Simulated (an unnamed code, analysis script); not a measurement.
## Easy axis and orbital moments of EuI

Wanted: the easy axis, the anisotropy energy and the orbital moments of EuI, with the cost of each level.

Calculated with the unnamed code; PBEsol with U = 4.2 eV on Eu f (ortho-atomic projectors), PAW set soft_1 (files made for PBE).

This account leaves out most program logs.

**1. Starting point**

The structure is trigonal, space group P-3m1 (No. 164). Conventional cell: a = 3.975 Å, b = 3.975 Å, c = 10.362 Å, α = 90.00°, β = 90.00°, γ = 120.00°. Nearest to Eu lie 3 I at 3.03 Å. I has 3 Eu at 3.03 Å nearest. Invented: GdBr (P-3m1) with Eu for Gd, I for Br. Farther neighbours and most contacts between anions are not listed.

Structure file:

```cif
data_structure
_symmetry_space_group_name_H-M 'P-3m1'
_symmetry_Int_Tables_number 164
_cell_length_a 3.9748
_cell_length_b 3.9748
_cell_length_c 10.3617
_cell_angle_alpha 90.000
_cell_angle_beta 90.000
_cell_angle_gamma 120.000
_cell_volume 141.78
loop_
_atom_site_label
_atom_site_type_symbol
_atom_site_symmetry_multiplicity
_atom_site_Wyckoff_symbol
_atom_site_fract_x
_atom_site_fract_y
_atom_site_fract_z
_atom_site_occupancy
Eu1 Eu 2 d 0.66667 0.33333 0.85941 1
I1 I 2 d 0.66667 0.33333 0.33187 1
```

The cell was made by swapping elements in a known structure type, so the compound is hypothetical in this form.

The cell of this run holds 4 atoms, 2 of them with a starting moment; values «a cell» refer to the cell of the run in question.

**2. Starting state**

First a free collinear run, to see which state the typed moments lead to.

input.yaml

```yaml
crystal:
  lattice:
    - [3.974835, 0.0, 0.0]
    - [-1.987418, 3.442308, 0.0]
    - [0.0, 0.0, 10.361731]
  atoms:
    - { symbol: Eu, position: [0.66666667, 0.33333333, 0.85941043], spin: 7.0 }
    - { symbol: Eu, position: [0.33333333, 0.66666667, 0.14058957], spin: 7.0 }
    - { symbol: I, position: [0.66666667, 0.33333333, 0.33186512] }
    - { symbol: I, position: [0.33333333, 0.66666667, 0.66813488] }
magnetization:
  spin_polarized: true
kpoints:
  mp_grid: { grid: [5, 5, 2] }
hamiltonian:
  xc: pbesol
  hubbard:
    projectors: ortho-atomic
    sites: [{ species: Eu, l: f, u_eff: 4.2 }]
  pseudopotentials: { kind: paw, paw: { folder: soft_1 }, xc_functional: pbe }
scf:
  occupations: { method: fermi_dirac, width: 0.02 }
  max_iter: 120
  convergence: { dr2_threshold: 1.0e-08 }
output:
  write_density: true
  write_potential: true
  elf: true
  volumetric_format: npy
```

On the command line:

```sh
$ dft run input.yaml --threads 4 --pin off --max-ram 8192MiB --backend cpu --events-out ev --progress --plain --runs-dir out
```

Wall time 33 s (4 threads of Arm Neoverse V1, shared host); peak memory 0.68 GiB.

Spin moment in the atom's sphere by atom:

```
atom  spin moment in the atom's sphere (μB)
 Eu1                                   7.08
 Eu2                                   7.08
  I3                                   0.00
  I4                                   0.00
```

Tables count atoms from 1; parts of the log count from 0.

The run ends ferromagnetic, with a net moment of 16.0 μB a cell. Only this order was typed.

Spin density in the ac plane at fractional y = 0.333, with atoms of Eu and I within 0.2 Å of it.

Values in e/Å³, 24 rows by 14 columns, each cell a mean:
```
 0  0  0  0  0  0  0  0  0  0  0  0  0  0
 0  0  0  0  0  0  0  0  1  1  1  0  0  0
 0  0  0  0  0  0  0  1  5  9  7  2  0  0
 0  0  0  0  0  0  0  2  6 12  9  3  0  0
 0  0  0  0  0  0  0  0  1  3  2  1  0  0
 0  0  0  0  0  0  0  0  0  0  0  0  0  0
 0  0  0  0  0  0  0  0  0  0  0  0  0  0
 0  0  0  0  0  0  0  0  0  0  0  0  0  0
 0  0  0  0  0  0  0  0  0  0  0  0  0  0
 0  0  0  0  0  0  0  0  0  0  0  0  0  0
 0  0  0  0  0  0  0  0  0  0  0  0  0  0
 0  0  0  0  0  0  0  0  0  0  0  0  0  0
 0  0  0  0  0  0  0  0  0  0  0  0  0  0
 0  0  0  0  0  0  0  0  0  0  0  0  0  0
 0  0  0  0  0  0  0  0  0  0  0  0  0  0
 0  0  0  0  0  0  0  0  0  0  0  0  0  0
 0  0  0  0  0  0  0  0  0  0  0  0  0  0
 0  0  0  0  0  0  0  0  0  0  0  0  0  0
 0  0  0  0  0  0  0  0  0  0  0  0  0  0
 0  0  0  0  0  0  0  0  0  0  0  0  0  0
 0  0  0  0  0  0  0  0  0  0  0  0  0  0
 0  0  0  0  0  0  0  0  0  0  0  0  0  0
 0  0  0  0  0  0  0  0  0  0  0  0  0  0
 0  0  0  0  0  0  0  0  0  0  0  0  0  0
```
Columns run along a (4.0 Å), rows up along c (10.4 Å). Atoms in or near the plane, at fractional coordinates: Eu at (0.67, 0.86), I at (0.67, 0.33).

Valence density in the ac plane at fractional y = 0.333, with atoms of Eu and I within 0.2 Å of it. It is the smooth field of the valence electrons, not physical close to the nuclei.

Ten steps, logarithmic in the rise over the least value, from '0' (0 e/Å³) to '9' (14 e/Å³), each cell a mean:
```
00000012232210
00000124666532
10001246899753
10001247999753
11111135677642
11111112343321
22222111111111
22222110000011
22222110000001
11111100000000
00000000000000
00000000000000
00000001111100
00000122333321
10001235787632
11001247999853
21001236899743
11001234565432
11111122233221
11221111111111
12222100000001
11221100000000
01110000000000
00000000000000
```
Columns run along a (4.0 Å), rows up along c (10.4 Å). Atoms in or near the plane, at fractional coordinates: Eu at (0.67, 0.86), I at (0.67, 0.33).

ELF in the ac plane at fractional y = 0.333, with atoms of Eu and I within 0.2 Å of it. It is the smooth field of the valence electrons, not physical close to the nuclei.

Values, 24 rows by 14 columns, each cell a mean:
```
0.25 0.36 0.43 0.40 0.29 0.18 0.17 0.25 0.33 0.38 0.36 0.28 0.19 0.17
0.16 0.24 0.34 0.29 0.18 0.19 0.39 0.63 0.70 0.70 0.70 0.66 0.49 0.26
0.14 0.12 0.17 0.14 0.12 0.30 0.60 0.73 0.57 0.32 0.45 0.70 0.68 0.44
0.12 0.09 0.14 0.12 0.10 0.29 0.61 0.72 0.48 0.18 0.33 0.67 0.69 0.43
0.12 0.21 0.32 0.27 0.15 0.16 0.40 0.67 0.72 0.68 0.70 0.70 0.52 0.24
0.34 0.54 0.63 0.59 0.42 0.21 0.15 0.28 0.43 0.51 0.47 0.34 0.17 0.15
0.66 0.72 0.73 0.72 0.68 0.52 0.29 0.10 0.07 0.07 0.07 0.08 0.19 0.42
0.72 0.73 0.72 0.72 0.72 0.65 0.47 0.20 0.08 0.04 0.05 0.13 0.36 0.60
0.72 0.74 0.74 0.73 0.72 0.63 0.46 0.20 0.08 0.04 0.05 0.13 0.35 0.58
0.63 0.71 0.73 0.71 0.66 0.51 0.31 0.11 0.05 0.03 0.03 0.07 0.22 0.43
0.32 0.45 0.52 0.49 0.38 0.21 0.10 0.04 0.02 0.02 0.02 0.03 0.06 0.15
0.05 0.08 0.11 0.10 0.07 0.04 0.05 0.10 0.16 0.20 0.18 0.12 0.06 0.04
0.09 0.03 0.02 0.02 0.07 0.20 0.39 0.60 0.68 0.71 0.70 0.63 0.48 0.28
0.39 0.13 0.04 0.07 0.29 0.60 0.73 0.75 0.71 0.69 0.70 0.74 0.75 0.68
0.61 0.27 0.08 0.16 0.49 0.73 0.72 0.58 0.44 0.37 0.40 0.52 0.68 0.74
0.66 0.34 0.11 0.21 0.57 0.73 0.64 0.38 0.27 0.39 0.31 0.33 0.55 0.71
0.64 0.32 0.11 0.21 0.54 0.73 0.65 0.41 0.27 0.29 0.27 0.34 0.57 0.71
0.43 0.18 0.08 0.12 0.33 0.63 0.70 0.61 0.49 0.42 0.45 0.56 0.69 0.69
0.14 0.09 0.10 0.10 0.13 0.28 0.50 0.66 0.68 0.67 0.67 0.67 0.58 0.37
0.12 0.21 0.28 0.26 0.17 0.11 0.17 0.35 0.48 0.53 0.51 0.41 0.22 0.11
0.18 0.31 0.39 0.36 0.24 0.12 0.10 0.18 0.29 0.36 0.33 0.22 0.11 0.09
0.16 0.23 0.28 0.27 0.20 0.14 0.16 0.28 0.41 0.48 0.45 0.33 0.19 0.13
0.17 0.16 0.16 0.16 0.17 0.20 0.27 0.38 0.44 0.47 0.46 0.41 0.31 0.22
0.26 0.27 0.26 0.27 0.26 0.25 0.24 0.22 0.21 0.20 0.20 0.22 0.24 0.25
```
Columns run along a (4.0 Å), rows up along c (10.4 Å). Atoms in or near the plane, at fractional coordinates: Eu at (0.67, 0.86), I at (0.67, 0.33).

**3. Denser mesh**

Levels at the Fermi energy are partly filled, so moments and energy differences can hang on the k-mesh, and the state is solved again on a denser one.

input.yaml, the sections that differ from step 2:

```yaml
crystal:
  lattice:
    - [3.974835, 0.0, 0.0]
    - [-1.987418, 3.442308, 0.0]
    - [0.0, 0.0, 10.361731]
  atoms:
    - { symbol: Eu, position: [0.66666667, 0.33333333, 0.85941043], spin: 7.08 }
    - { symbol: Eu, position: [0.33333333, 0.66666667, 0.14058957], spin: 7.08 }
    - { symbol: I, position: [0.66666667, 0.33333333, 0.33186512] }
    - { symbol: I, position: [0.33333333, 0.66666667, 0.66813488] }
kpoints:
  mp_grid: { grid: [11, 11, 4] }
basis:
  ecutwfc: 420.0
checkpoint:
  read: start
  write: ck
  compress: false
  write_wavefunctions: false
  write_every: 100000
# magnetization, hamiltonian, scf: as in step 2
# output: removed
```

Wall time 14 s (4 threads); peak memory 0.95 GiB.

Spin moment in the atom's sphere by atom:

```
atom  spin moment in the atom's sphere (μB)
 Eu1                                   7.08
 Eu2                                   7.08
  I3                                   0.00
  I4                                   0.00
```

The run ends ferromagnetic, with a net moment of 15.9 μB a cell, against 16.0 μB on the first mesh.

The folder named start holds the saved collinear state.

**4. Moments along [001], mesh 8×8×3**

Spin–orbit coupling ties the moments to the lattice. One self-consistent run is made for each direction, alike in all else, and the energies are subtracted.

input.yaml

```yaml
crystal:
  lattice:
    - [3.974835, 0.0, 0.0]
    - [-1.987418, 3.442308, 0.0]
    - [0.0, 0.0, 10.361731]
  atoms:
    - { symbol: Eu, position: [0.66666667, 0.33333333, 0.85941043], spin: 7.08, spin_axis: [0.0, 0.0, 1.0] }
    - { symbol: Eu, position: [0.33333333, 0.66666667, 0.14058957], spin: 7.08, spin_axis: [0.0, 0.0, 1.0] }
    - { symbol: I, position: [0.66666667, 0.33333333, 0.33186512] }
    - { symbol: I, position: [0.33333333, 0.66666667, 0.66813488] }
kpoints:
  mp_grid: { grid: [8, 8, 3] }
hamiltonian:
  xc: pbesol
  hubbard:
    projectors: ortho-atomic
    sites: [{ species: Eu, l: f, u_eff: 4.2 }]
  noncollinear_xc: locally_collinear
  pseudopotentials: { kind: paw_fr, paw: { folder: soft_1 }, xc_functional: pbe }
scf:
  occupations: { method: fermi_dirac, width: 0.02 }
  max_iter: 120
  convergence: { dr2_threshold: 1.0e-08 }
basis:
  ecutwfc: 420.0
magnetization:
  noncollinear: true
  spin_orbit: true
output:
  hubbard: { sites: [{ species: Eu, l: f }] }
```

On the command line:

```sh
$ dft run input.yaml --threads 1 --pin off --max-ram 2048MiB --backend cpu --events-out ev --progress --plain --runs-dir out
```

Wall time 6.8 min (1 thread); peak memory 1.3 GiB.

It ends ferromagnetic, with 7.03 μB on the largest site. The orbital moment of Eu no. 1 has a size of 0.0059 μB.

Orbital moment of the d or f shell by atom:

```
atom  x (μB)  y (μB)   z (μB)    size
 Eu1  0.0000  0.0000  -0.0059  0.0059
 Eu2  0.0000  0.0000  -0.0059  0.0059
```

**5. Moments along [100], mesh 8×8×3**

input.yaml, the sections that differ from step 4:

```yaml
crystal:
  lattice:
    - [3.974835, 0.0, 0.0]
    - [-1.987418, 3.442308, 0.0]
    - [0.0, 0.0, 10.361731]
  atoms:
    - { symbol: Eu, position: [0.66666667, 0.33333333, 0.85941043], spin: 7.08, spin_axis: [1.0, 0.0, 0.0] }
    - { symbol: Eu, position: [0.33333333, 0.66666667, 0.14058957], spin: 7.08, spin_axis: [1.0, 0.0, 0.0] }
    - { symbol: I, position: [0.66666667, 0.33333333, 0.33186512] }
    - { symbol: I, position: [0.33333333, 0.66666667, 0.66813488] }
# kpoints, hamiltonian, scf, basis, magnetization, output: as in step 4
```

On the command line:

```sh
$ dft run input.yaml --threads 2 --pin off --max-ram 4096MiB --backend cpu --events-out ev --progress --plain --runs-dir out
```

The job ended after 13 min (2 threads; peak memory 3.2 GiB; 26 min of CPU time).

It ends ferromagnetic, with 7.03 μB on the largest site, 0.483 meV from the first direction. The orbital moment of Eu no. 1 has a size of 0.0094 μB.

**6. Moments along [120], mesh 8×8×3**

input.yaml, the sections that differ from step 5:

```yaml
crystal:
  lattice:
    - [3.974835, 0.0, 0.0]
    - [-1.987418, 3.442308, 0.0]
    - [0.0, 0.0, 10.361731]
  atoms:
    - { symbol: Eu, position: [0.66666667, 0.33333333, 0.85941043], spin: 7.08, spin_axis: [0.0, 1.0, 0.0] }
    - { symbol: Eu, position: [0.33333333, 0.66666667, 0.14058957], spin: 7.08, spin_axis: [0.0, 1.0, 0.0] }
    - { symbol: I, position: [0.66666667, 0.33333333, 0.33186512] }
    - { symbol: I, position: [0.33333333, 0.66666667, 0.66813488] }
# kpoints, hamiltonian, scf, basis, magnetization, output: as in step 5
```

Wall time 13 min (2 threads); peak memory 3.2 GiB.

It ends ferromagnetic, with 7.03 μB on the largest site, 0.484 meV from the first direction. The orbital moment of Eu no. 1 has a size of 0.0094 μB.

**7. Moments 45 degrees from [001], mesh 8×8×3**

input.yaml, the sections that differ from step 6:

```yaml
crystal:
  lattice:
    - [3.974835, 0.0, 0.0]
    - [-1.987418, 3.442308, 0.0]
    - [0.0, 0.0, 10.361731]
  atoms:
    - { symbol: Eu, position: [0.66666667, 0.33333333, 0.85941043], spin: 7.08, spin_axis: [0.707107, 0.0, 0.707107] }
    - { symbol: Eu, position: [0.33333333, 0.66666667, 0.14058957], spin: 7.08, spin_axis: [0.707107, 0.0, 0.707107] }
    - { symbol: I, position: [0.66666667, 0.33333333, 0.33186512] }
    - { symbol: I, position: [0.33333333, 0.66666667, 0.66813488] }
# kpoints, hamiltonian, scf, basis, magnetization, output: as in step 6
```

It took 27 min on 2 threads; peak memory 3.1 GiB.

The run was cut off at the time left to it in the session, and no result is taken from it.

**8. Moments along [001], mesh 11×11×4**

The anisotropy is a small difference of large sums over k, so the mesh is changed to 11×11×4.

input.yaml, the sections that differ from step 7:

```yaml
crystal:
  lattice:
    - [3.974835, 0.0, 0.0]
    - [-1.987418, 3.442308, 0.0]
    - [0.0, 0.0, 10.361731]
  atoms:
    - { symbol: Eu, position: [0.66666667, 0.33333333, 0.85941043], spin: 7.08, spin_axis: [0.0, 0.0, 1.0] }
    - { symbol: Eu, position: [0.33333333, 0.66666667, 0.14058957], spin: 7.08, spin_axis: [0.0, 0.0, 1.0] }
    - { symbol: I, position: [0.66666667, 0.33333333, 0.33186512] }
    - { symbol: I, position: [0.33333333, 0.66666667, 0.66813488] }
kpoints:
  mp_grid: { grid: [11, 11, 4] }
# hamiltonian, scf, basis, magnetization, output: as in step 7
```

Elapsed: 7.6 min, on 2 threads; peak memory 2.2 GiB.

It ends ferromagnetic, with 7.03 μB on the largest site. The orbital moment of Eu no. 1 has a size of 0.0057 μB.

**9. Moments 45 degrees from [001], mesh 11×11×4**

input.yaml, the sections that differ from step 8:

```yaml
crystal:
  lattice:
    - [3.974835, 0.0, 0.0]
    - [-1.987418, 3.442308, 0.0]
    - [0.0, 0.0, 10.361731]
  atoms:
    - { symbol: Eu, position: [0.66666667, 0.33333333, 0.85941043], spin: 7.08, spin_axis: [0.707107, 0.0, 0.707107] }
    - { symbol: Eu, position: [0.33333333, 0.66666667, 0.14058957], spin: 7.08, spin_axis: [0.707107, 0.0, 0.707107] }
    - { symbol: I, position: [0.66666667, 0.33333333, 0.33186512] }
    - { symbol: I, position: [0.33333333, 0.66666667, 0.66813488] }
# kpoints, hamiltonian, scf, basis, magnetization, output: as in step 8
```

On the command line:

```sh
$ dft run input.yaml --threads 4 --pin off --max-ram 8192MiB --backend cpu --events-out ev --progress --plain --runs-dir out
```

It took 7.8 min on 4 threads; peak memory 6.4 GiB.

The run was cut off at the time left to it in the session, and no result is taken from it.

(Part 1 of 2 ends here.)

[Logs and program files are shortened in this print: banners, set-up blocks, solver, clock and traceback lines can be left out without a mark of their own.]

[Logs are printed without paths, hosts, clocks, repeated set-up lines and the standing remarks that a program may print on its own settings, such as how far it seeks lower states.]

[Hosts, paths, dates, database ids (printed as entryN), source tags and the programs' standing remarks are cut or masked in the printed files.]
